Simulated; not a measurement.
# Localised basis functions on Cu3Au-type ZrHg3, size series (32 atoms), part 2 of 3

Wanted: errors and times of a linear-scaling basis for Cu3Au-type ZrHg3, size series (32 atoms). A setting counts as converged where the r.m.s. difference of forces stays under 1 % of the r.m.s. force.

Kohn-Sham DFT, PBE, PAW (set soft_2), plane waves.

The cell: 8 Zr and 24 Hg. Spin–orbit coupling is left out.

So far. Step 4 (Support functions medium): Forces differ from the reference by 0.65 meV/Å r.m.s., 0.47 % of their size, within a tolerance of 1 %. It took 1.5 times the reference's time (shared host, so rough). The two runs also began from different starting densities, which bears on cycles and time. Step 5 (Support functions low): Forces differ from the reference by 0.66 meV/Å r.m.s., 0.49 % of their size, within a tolerance of 1 %. It took 1.4 times the reference's time (shared host, so rough).

## (6) Support functions high

The cell is solved in localised support functions. The level high gives here a grid of 48×48×48 points and a radius of 4.92 Å. Besides, the program derives a nominal cutoff of 420 eV for this run, against the reference's 750.

This step: Kohn-Sham DFT, PBE, PAW (set soft_2), localised support functions (high).

Contents of input.yaml:

```yaml
crystal:
  lattice:
    - [8.7304, 0.0, 0.0]
    - [0.0, 8.7304, 0.0]
    - [0.0, 0.0, 8.7304]
  atoms:
    [... the 32 atom lines of step 2 ...]
kpoints:
  mp_grid: { grid: [2, 2, 2] }
hamiltonian:
  xc: pbe
scf:
  occupations: { method: methfessel_paxton, width: 0.15 }
  eigensolver: { kind: { support_functions: { accuracy: high } } }
  max_iter: 150
output:
  forces: true
```

Command:

```bash
$ dft run input.yaml --threads 4 --pin off --max-ram 8192MiB --backend cpu --events-out ev --progress --plain --runs-dir out
```

Numbers of over 12 decimals in the logs are rounded to 6 here.

Output:

```text
[...]
Crystal: 32 atoms, lattice volume = 665.430 Å³
Basis set: ecut = 420 eV, 13037 PW (Γ), exchange–correlation on 128×128×128 points (8 copies of the dense FFT grid, shifted against one another)
Bands: 346, of which v1, the nominal top of the filled ones, is band 288 counted from 1 (287 counted from 0)
Symmetry: 1 space group operations
k-points: 8
[...]
Eigensolver: Support functions (high, 48×48×48 points, laid for a spacing of at most 0.192795 Å, radius 4.920962 Å, 1 species' potentials softened for the grid, 2 wholly corrected for its errors in the mean over positions, 2 with the egg-box correction, energy correction by stochastic trace)
[...]
SCF iter   1: F=—  HF=-365005.660005 eV  |F-HF|=—  |Δ(HF+E_count)|=         —  Δρ=9.69e-2  dr2=1.85e2  ethr=1.00e-1
[...]
SCF iter  45: F=—  HF=-364993.916485 eV  |F-HF|=—  |Δ(HF+E_count)|=   2.43e-4  S|Δr|=    0.00e0  Δρ=1.65e-6  dr2=1.63e-8  ethr=1.00e-12  κ⁻¹=8.6e-8(r=7)
SCF iter  46: F=-364993.916593 eV  HF=-364993.916593 eV  |F-HF|=4.89e-9  |Δ(HF+E_count)|=   1.08e-4  S|Δr|=    0.00e0  Δρ=1.10e-6  dr2=8.84e-9  ethr=1.00e-12
SCF 1 converged in 46 iterations: F = -364993.925093 eV  dr2 = 8.84e-9
[...]
SCF converged after 46 iterations
[...]
Free energy (F): -364993.925093 eV
[...]
Internal energy: -364993.831604 eV  (E = F + TS)
E sigma→0 (E₀):  -364993.901720 eV
Entropy (-TS):   -0.093489 eV (-2.922 meV/atom)
Fermi energy:    17.185264 eV
[...]
Σ components = -364993.925093   (vs F -364993.925093, Δ=0.00e0)
--- Forces (eV/Å), atoms counted from 1 ---
  atom   1  Zr     0.31903430    -0.00620759     0.14904972
  atom   2  Hg     0.17386831     0.04876867    -0.05359800
  atom   3  Hg    -0.22893323     0.04807162    -0.14074717
  atom   4  Hg     0.02864596    -0.24896877     0.01611047
[...]
atom  32  Hg     0.12199901    -0.02844939    -0.00824657
  max |Σ_I F_I| component: 1.86e-3 eV/Å
--- Band table (eV; the first three rows and the last of 8) ---
[...]
```

It took 17 min on 4 threads of Arm Neoverse V1, shared host; peak memory 4.1 GiB; 65 min of CPU time.

The program notes that the correction for the support functions is uncertain and the support functions were not fully converged.

Keys that differ from the reference: basis.ecutwfc removed, support_functions.accuracy = "high" and scf.max_iter = 150.

Forces differ from the reference by 0.26 meV/Å r.m.s., 0.19 % of their size, well within a tolerance of 1 %. It took 11 times the reference's time (shared host, so rough). The two runs also began from different starting densities, which bears on cycles and time.

## (7) Support functions medium, spacing 0.411 Å (grid laid 0.364 Å)

The grid spacing sets how fine a wave the support functions can hold. The typed value is an upper bound: the grid laid has 24×24×24 points, 0.364 Å apart at most.

This step: Kohn-Sham DFT, PBE, PAW (set soft_2), localised support functions (medium).

input.yaml, the sections that differ from step 6:

```yaml
scf:
  occupations: { method: methfessel_paxton, width: 0.15 }
  eigensolver: { kind: { support_functions: { accuracy: medium, spacing: 0.411 } } }
  max_iter: 150
# crystal, kpoints, hamiltonian, output: as in step 6
```

Output:

```text
Warning: scf.eigensolver.kind.support_functions: disabling space-group detection — the functions' gradient is summed over unrotated k-points, so no spatial operation reduces the k-mesh or symmetrises the density; time reversal is kept, so that k and −k are solved as one point where they differ and the mesh holds both, and exact exchange and, on two spinor components, a DFT+U term hold to it where the run has them: [...]
settings of this run that can trade accuracy for cost: scf.eigensolver.kind.support_functions [...]
Engine: dft, aarch64-unknown-linux-gnu
Pseudopotentials: kind: paw
Pseudopotential: Zr, paw, valence charge 12, recommended cutoff 420 eV (normal), Zr.paw
Pseudopotential: Hg, paw, valence charge 20, recommended cutoff 420 eV (normal), Hg.paw
[... 5 lines on functional and potentials left out ...]
Crystal: 32 atoms, lattice volume = 665.430 Å³
Basis set: ecut = 420 eV, 13037 PW (Γ), exchange–correlation on 120×120×120 points (8 copies of the dense FFT grid, shifted against one another)
Bands: 346, of which v1, the nominal top of the filled ones, is band 288 counted from 1 (287 counted from 0)
Symmetry: 1 space group operations
k-points: 8
[... 5 lines on functional and potentials left out ...]
Initial density: superposition of atomic densities (chi_scale 0.1, normalization cell, long waves kept (reshape's long-wave potential 0.01 eV rms))
Initial wavefunctions: pseudopotential atomic-orbital guess
Eigensolver: Support functions (medium, 24×24×24 points, laid for a spacing of at most 0.411000 Å, radius 4.111708 Å, 2 species' potentials softened for the grid, 2 wholly corrected for its errors in the mean over positions, 2 with the egg-box correction, energy correction by stochastic trace)
Functional: x = pbe(κ = 0.804, μ = 0.219515), c = pbe(β = 0.066725)
SCF iter   1: F=—  HF=-365002.533358 eV  |F-HF|=—  |Δ(HF+E_count)|=         —  Δρ=9.84e-2  dr2=1.86e2  ethr=1.00e-1
preconditioner: auto → Kerker (q_TF=auto, 2.663 Å⁻¹)  [metal: Δε(μ)=0.003 eV  Ē_g=8.670 eV  σ=0.150 eV  W_gap=0.02  n_scr=202 (ndim 8)  ℏωp=25.8 eV  f_vac=0.000  D(μ)=38.90/eV (n_scr^D=388)]
SCF iter   2: F=—  HF=-364974.048405 eV  |F-HF|=—  |Δ(HF+E_count)|=    2.85e1  S|Δr|=    0.00e0  Δρ=4.42e-2  dr2=2.99e1  ethr=3.22e-2
SCF iter   3: F=—  HF=-364992.171330 eV  |F-HF|=—  |Δ(HF+E_count)|=    1.81e1  S|Δr|=    0.00e0  Δρ=2.29e-2  dr2=2.88e0  ethr=5.19e-3  κ⁻¹=1.0e0(r=1)
SCF iter   4: F=—  HF=-364993.532291 eV  |F-HF|=—  |Δ(HF+E_count)|=    1.36e0  S|Δr|=    0.00e0  Δρ=8.96e-3  dr2=5.33e-1  ethr=5.00e-4  κ⁻¹=3.4e-2(r=2)
SCF iter   5: F=—  HF=-364993.603717 eV  |F-HF|=—  |Δ(HF+E_count)|=   7.14e-2  S|Δr|=    0.00e0  Δρ=3.89e-3  dr2=1.35e-1  ethr=9.25e-5  κ⁻¹=3.7e-3(r=3)
SCF iter   6: F=—  HF=-364993.635151 eV  |F-HF|=—  |Δ(HF+E_count)|=   3.14e-2  S|Δr|=    0.00e0  Δρ=9.70e-4  dr2=5.97e-3  ethr=2.35e-5  κ⁻¹=4.6e-5(r=4)
SCF iter   7: F=—  HF=-364993.692526 eV  |F-HF|=—  |Δ(HF+E_count)|=   5.74e-2  S|Δr|=    0.00e0  Δρ=3.22e-4  dr2=6.24e-4  ethr=1.04e-6  κ⁻¹=4.2e-6(r=5)
SCF iter   8: F=—  HF=-364993.725075 eV  |F-HF|=—  |Δ(HF+E_count)|=   3.25e-2  S|Δr|=    0.00e0  Δρ=2.83e-4  dr2=7.89e-4  ethr=1.08e-7  κ⁻¹=4.2e-6(r=5)
SCF iter   9: F=—  HF=-364993.730093 eV  |F-HF|=—  |Δ(HF+E_count)|=   5.02e-3  S|Δr|=    0.00e0  Δρ=1.68e-4  dr2=2.08e-4  ethr=1.08e-7  κ⁻¹=1.1e-6(r=6)
SCF iter  10: F=—  HF=-364993.733764 eV  |F-HF|=—  |Δ(HF+E_count)|=   3.67e-3  S|Δr|=    0.00e0  Δρ=9.21e-5  dr2=2.34e-5  ethr=3.61e-8  κ⁻¹=5.3e-8(r=7)
```

The job ended after 60 s (4 threads; peak memory 1.5 GiB).

Residual by cycle:

cycle, log10 residual and a bar from the least value:
```
        1        2.3 ##############################
        2        1.5 ###########################
        3        0.5 ######################
        4       -0.3 ###################
        5       -0.9 ################
        6       -2.2 ##########
        7       -3.2 ######
        8       -3.1 #######
        9       -3.7 ####
       10       -4.6
```

The run was cut off at its time limit.

After 10 cycles the residual stands at 2.3e-5.

The session had allowed this step about 60 s.

## (8) Support functions medium, spacing 0.343 Å (grid laid 0.291 Å)

The grid spacing sets how fine a wave the support functions can hold. The typed value is an upper bound: the grid laid has 30×30×30 points, 0.291 Å apart at most.

input.yaml, the sections that differ from step 7:

```yaml
scf:
  occupations: { method: methfessel_paxton, width: 0.15 }
  eigensolver: { kind: { support_functions: { accuracy: medium, spacing: 0.343 } } }
  max_iter: 150
# crystal, kpoints, hamiltonian, output: as in step 7
```

Output:

```text
Warning: scf.eigensolver.kind.support_functions: disabling space-group detection — the functions' gradient is summed over unrotated k-points, so no spatial operation reduces the k-mesh or symmetrises the density; time reversal is kept, so that k and −k are solved as one point where they differ and the mesh holds both, and exact exchange and, on two spinor components, a DFT+U term hold to it where the run has them: [...]
settings of this run that can trade accuracy for cost: scf.eigensolver.kind.support_functions [...]
Engine: dft, aarch64-unknown-linux-gnu
Pseudopotentials: kind: paw
Pseudopotential: Zr, paw, valence charge 12, recommended cutoff 420 eV (normal), Zr.paw
Pseudopotential: Hg, paw, valence charge 20, recommended cutoff 420 eV (normal), Hg.paw
[... 5 lines on functional and potentials left out ...]
Crystal: 32 atoms, lattice volume = 665.430 Å³
Basis set: ecut = 420 eV, 13037 PW (Γ), exchange–correlation on 120×120×120 points (8 copies of the dense FFT grid, shifted against one another)
Bands: 346, of which v1, the nominal top of the filled ones, is band 288 counted from 1 (287 counted from 0)
Symmetry: 1 space group operations
k-points: 8
[... 5 lines on functional and potentials left out ...]
Initial density: superposition of atomic densities (chi_scale 0.1, normalization cell, long waves kept (reshape's long-wave potential 0.01 eV rms))
Initial wavefunctions: pseudopotential atomic-orbital guess
Eigensolver: Support functions (medium, 30×30×30 points, laid for a spacing of at most 0.343000 Å, radius 4.111708 Å, 2 species' potentials softened for the grid, 1 wholly corrected for its errors in the mean over positions, 2 with the egg-box correction, energy correction by stochastic trace)
Functional: x = pbe(κ = 0.804, μ = 0.219515), c = pbe(β = 0.066725)
SCF iter   1: F=—  HF=-365004.206326 eV  |F-HF|=—  |Δ(HF+E_count)|=         —  Δρ=9.69e-2  dr2=1.85e2  ethr=1.00e-1
preconditioner: auto → Kerker (q_TF=auto, 2.663 Å⁻¹)  [metal: Δε(μ)=0.008 eV  Ē_g=8.720 eV  σ=0.150 eV  W_gap=0.04  n_scr=202 (ndim 8)  ℏωp=25.8 eV  f_vac=0.000  D(μ)=38.17/eV (n_scr^D=388)]
SCF iter   2: F=—  HF=-364974.392480 eV  |F-HF|=—  |Δ(HF+E_count)|=    2.98e1  S|Δr|=    0.00e0  Δρ=4.34e-2  dr2=2.81e1  ethr=3.21e-2
SCF iter   3: F=—  HF=-364992.558809 eV  |F-HF|=—  |Δ(HF+E_count)|=    1.82e1  S|Δr|=    0.00e0  Δρ=1.78e-2  dr2=2.86e0  ethr=4.88e-3  κ⁻¹=1.0e0(r=1)
SCF iter   4: F=—  HF=-364994.011117 eV  |F-HF|=—  |Δ(HF+E_count)|=    1.45e0  S|Δr|=    0.00e0  Δρ=9.77e-3  dr2=5.66e-1  ethr=4.97e-4  κ⁻¹=3.2e-2(r=2)
SCF iter   5: F=—  HF=-364994.062477 eV  |F-HF|=—  |Δ(HF+E_count)|=   5.14e-2  S|Δr|=    0.00e0  Δρ=4.15e-3  dr2=1.60e-1  ethr=9.83e-5  κ⁻¹=4.9e-3(r=3)
SCF iter   6: F=—  HF=-364994.085924 eV  |F-HF|=—  |Δ(HF+E_count)|=   2.34e-2  S|Δr|=    0.00e0  Δρ=1.15e-3  dr2=7.87e-3  ethr=2.78e-5  κ⁻¹=6.3e-5(r=4)
SCF iter   7: F=—  HF=-364994.147514 eV  |F-HF|=—  |Δ(HF+E_count)|=   6.16e-2  S|Δr|=    0.00e0  Δρ=3.50e-4  dr2=8.63e-4  ethr=1.37e-6  κ⁻¹=9.4e-6(r=5)
SCF iter   8: F=—  HF=-364994.184268 eV  |F-HF|=—  |Δ(HF+E_count)|=   3.68e-2  S|Δr|=    0.00e0  Δρ=2.54e-4  dr2=6.06e-4  ethr=1.50e-7  κ⁻¹=9.4e-6(r=5)
SCF iter   9: F=—  HF=-364994.192207 eV  |F-HF|=—  |Δ(HF+E_count)|=   7.94e-3  S|Δr|=    0.00e0  Δρ=1.33e-4  dr2=1.51e-4  ethr=1.05e-7  κ⁻¹=1.7e-6(r=6)
SCF iter  10: F=—  HF=-364994.197470 eV  |F-HF|=—  |Δ(HF+E_count)|=   5.26e-3  S|Δr|=    0.00e0  Δρ=4.28e-5  dr2=8.32e-6  ethr=2.62e-8  κ⁻¹=3.0e-8(r=7)
SCF iter  11: F=—  HF=-364994.201613 eV  |F-HF|=—  |Δ(HF+E_count)|=   4.14e-3  S|Δr|=    0.00e0  Δρ=1.73e-5  dr2=2.07e-6  ethr=1.44e-9  κ⁻¹=1.3e-7(r=7)
```

Run time: 60 s. Hardware: 4 threads; peak memory 1.6 GiB.

Residual by cycle:

cycle, log10 residual and a bar from the least value:
```
        1        2.3 ##############################
        2        1.4 ###########################
        3        0.5 #######################
        4       -0.2 #####################
        5       -0.8 ##################
        6       -2.1 ##############
        7       -3.1 ##########
        8       -3.2 #########
        9       -3.8 #######
       10       -5.1 ##
       11       -5.7
```

The run was cut off at its time limit.

After 11 cycles the residual stands at 2.1e-6.

The session had allowed this step about 60 s.

## (9) Support functions medium, spacing 0.297 Å (grid laid 0.291 Å)

The grid spacing sets how fine a wave the support functions can hold. The typed value is an upper bound, and the grid laid (30×30×30 points) is that of the run with spacing 0.343 Å. Besides, the program derives a nominal cutoff of 420 eV for this run, against the reference's 750.

input.yaml, the sections that differ from step 8:

```yaml
scf:
  occupations: { method: methfessel_paxton, width: 0.15 }
  eigensolver: { kind: { support_functions: { accuracy: medium, spacing: 0.297 } } }
  max_iter: 150
# crystal, kpoints, hamiltonian, output: as in step 8
```

Output:

```text
[...]
Crystal: 32 atoms, lattice volume = 665.430 Å³
Basis set: ecut = 420 eV, 13037 PW (Γ), exchange–correlation on 120×120×120 points (8 copies of the dense FFT grid, shifted against one another)
Bands: 346, of which v1, the nominal top of the filled ones, is band 288 counted from 1 (287 counted from 0)
Symmetry: 1 space group operations
k-points: 8
[...]
SCF iter   1: F=—  HF=-365004.098088 eV  |F-HF|=—  |Δ(HF+E_count)|=         —  Δρ=9.69e-2  dr2=1.85e2  ethr=1.00e-1
[...]
SCF iter  12: F=-364994.145218 eV  HF=-364994.145218 eV  |F-HF|=1.11e-7  |Δ(HF+E_count)|=   3.39e-3  S|Δr|=    0.00e0  Δρ=6.57e-6  dr2=2.83e-7  ethr=3.63e-10
SCF 1 converged in 12 iterations: F = -364994.199211 eV  dr2 = 2.83e-7
[...]
SCF converged after 12 iterations
[...]
Free energy (F): -364994.199211 eV
[...]
Internal energy: -364994.105981 eV  (E = F + TS)
E sigma→0 (E₀):  -364994.175904 eV
Entropy (-TS):   -0.093230 eV (-2.913 meV/atom)
Fermi energy:    17.185139 eV
[...]
--- Forces (eV/Å), atoms counted from 1 ---
  atom   1  Zr     0.31072597    -0.00325124     0.15188311
  atom   2  Hg     0.17441807     0.04684936    -0.05227465
  atom   3  Hg    -0.22605264     0.04780014    -0.14008041
  atom   4  Hg     0.02877652    -0.24552226     0.01503643
  atom   5  Zr    -0.06247860    -0.27410879    -0.14736530
  atom   6  Hg     0.16228990    -0.04027724     0.04772712
  atom   7  Hg     0.04974622     0.04222997     0.21744458
  atom   8  Hg    -0.17393842     0.07970877    -0.00447327
  atom   9  Zr    -0.10000173     0.20283112    -0.00545781
  atom  10  Hg    -0.02050210     0.09800877     0.06770490
  atom  11  Hg     0.00591811    -0.05923612    -0.03492111
  atom  12  Hg     0.14329178     0.03531145    -0.07224120
  atom  13  Zr     0.02583549    -0.06381030    -0.20661521
  atom  14  Hg     0.09816600    -0.03910369    -0.04720435
[...]
atom  31  Hg     0.05233654     0.24296890     0.12886072
  atom  32  Hg     0.12228468    -0.02725422    -0.00844053
  max |Σ_I F_I| component: 9.13e-3 eV/Å
--- Band table (eV; the first three rows and the last of 8) ---
[...]
```

The job ended after 70 s (4 threads; peak memory 1.6 GiB; 4.1 min of CPU time).

The program notes that the grid leaves an egg-box force.

Forces differ from the reference by 3.5 meV/Å r.m.s., 2.5 % of their size, over a tolerance of 1 %; the energy by -8.6 meV/atom. It took 0.76 times the reference's time (shared host, so rough). The two runs also began from different starting densities, which bears on cycles and time. The setting is coarser than the default on purpose.

## (10) Support functions medium, spacing 0.263 Å (grid laid 0.243 Å)

The grid spacing sets how fine a wave the support functions can hold. The typed value is an upper bound: the grid laid has 36×36×36 points, 0.243 Å apart at most. Besides, the program derives a nominal cutoff of 420 eV for this run, against the reference's 750.

input.yaml, the sections that differ from step 9:

```yaml
scf:
  occupations: { method: methfessel_paxton, width: 0.15 }
  eigensolver: { kind: { support_functions: { accuracy: medium, spacing: 0.263 } } }
  max_iter: 150
# crystal, kpoints, hamiltonian, output: as in step 9
```

Output:

```text
[...]
Crystal: 32 atoms, lattice volume = 665.430 Å³
Basis set: ecut = 420 eV, 13037 PW (Γ), exchange–correlation on 120×120×120 points (8 copies of the dense FFT grid, shifted against one another)
Bands: 346, of which v1, the nominal top of the filled ones, is band 288 counted from 1 (287 counted from 0)
Symmetry: 1 space group operations
k-points: 8
[...]
SCF iter   1: F=—  HF=-365004.899101 eV  |F-HF|=—  |Δ(HF+E_count)|=         —  Δρ=9.67e-2  dr2=1.85e2  ethr=1.00e-1
[...]
SCF iter  15: F=—  HF=-364993.885208 eV  |F-HF|=—  |Δ(HF+E_count)|=   4.41e-3  S|Δr|=    0.00e0  Δρ=3.77e-6  dr2=8.81e-8  ethr=3.90e-11  κ⁻¹=7.6e-6(r=7)
SCF iter  16: F=-364993.889007 eV  HF=-364993.889007 eV  |F-HF|=1.15e-8  |Δ(HF+E_count)|=   3.80e-3  S|Δr|=    0.00e0  Δρ=2.06e-6  dr2=2.86e-8  ethr=1.53e-11
SCF 1 converged in 16 iterations: F = -364993.954889 eV  dr2 = 2.86e-8
[...]
SCF converged after 16 iterations
[...]
Free energy (F): -364993.954889 eV
[...]
Internal energy: -364993.862014 eV  (E = F + TS)
E sigma→0 (E₀):  -364993.931670 eV
Entropy (-TS):   -0.092875 eV (-2.902 meV/atom)
Fermi energy:    17.186012 eV
[...]
Σ components = -364993.954889   (vs F -364993.954889, Δ=0.00e0)
--- Forces (eV/Å), atoms counted from 1 ---
  atom   1  Zr     0.32477595    -0.00014373     0.15592990
  atom   2  Hg     0.17323846     0.04769237    -0.05403921
  atom   3  Hg    -0.22882058     0.04877139    -0.14078967
  atom   4  Hg     0.02805067    -0.24938421     0.01653117
[...]
atom  32  Hg     0.12151768    -0.02915685    -0.00738851
  max |Σ_I F_I| component: 3.74e-2 eV/Å
--- Band table (eV; the first three rows and the last of 8) ---
[...]
```

Run time: 1.9 min. Hardware: 4 threads; peak memory 1.9 GiB.

Keys that differ from the reference: basis.ecutwfc removed, support_functions.accuracy = "medium", support_functions.spacing = 0.263 and scf.max_iter = 150.

Forces differ from the reference by 2.8 meV/Å r.m.s., 2.1 % of their size, over a tolerance of 1 %; the energy by -0.94 meV/atom. It took 1.2 times the reference's time (shared host, so rough). The two runs also began from different starting densities, which bears on cycles and time.

(Part 2 of 3 ends here.)

[Logs are printed without paths, hosts, clocks, repeated set-up lines and the standing remarks that a program may print on its own settings, such as how far it seeks lower states.]

[Hosts, paths, dates, database ids (printed as entryN), source tags and the programs' standing remarks are cut or masked in the printed files.]
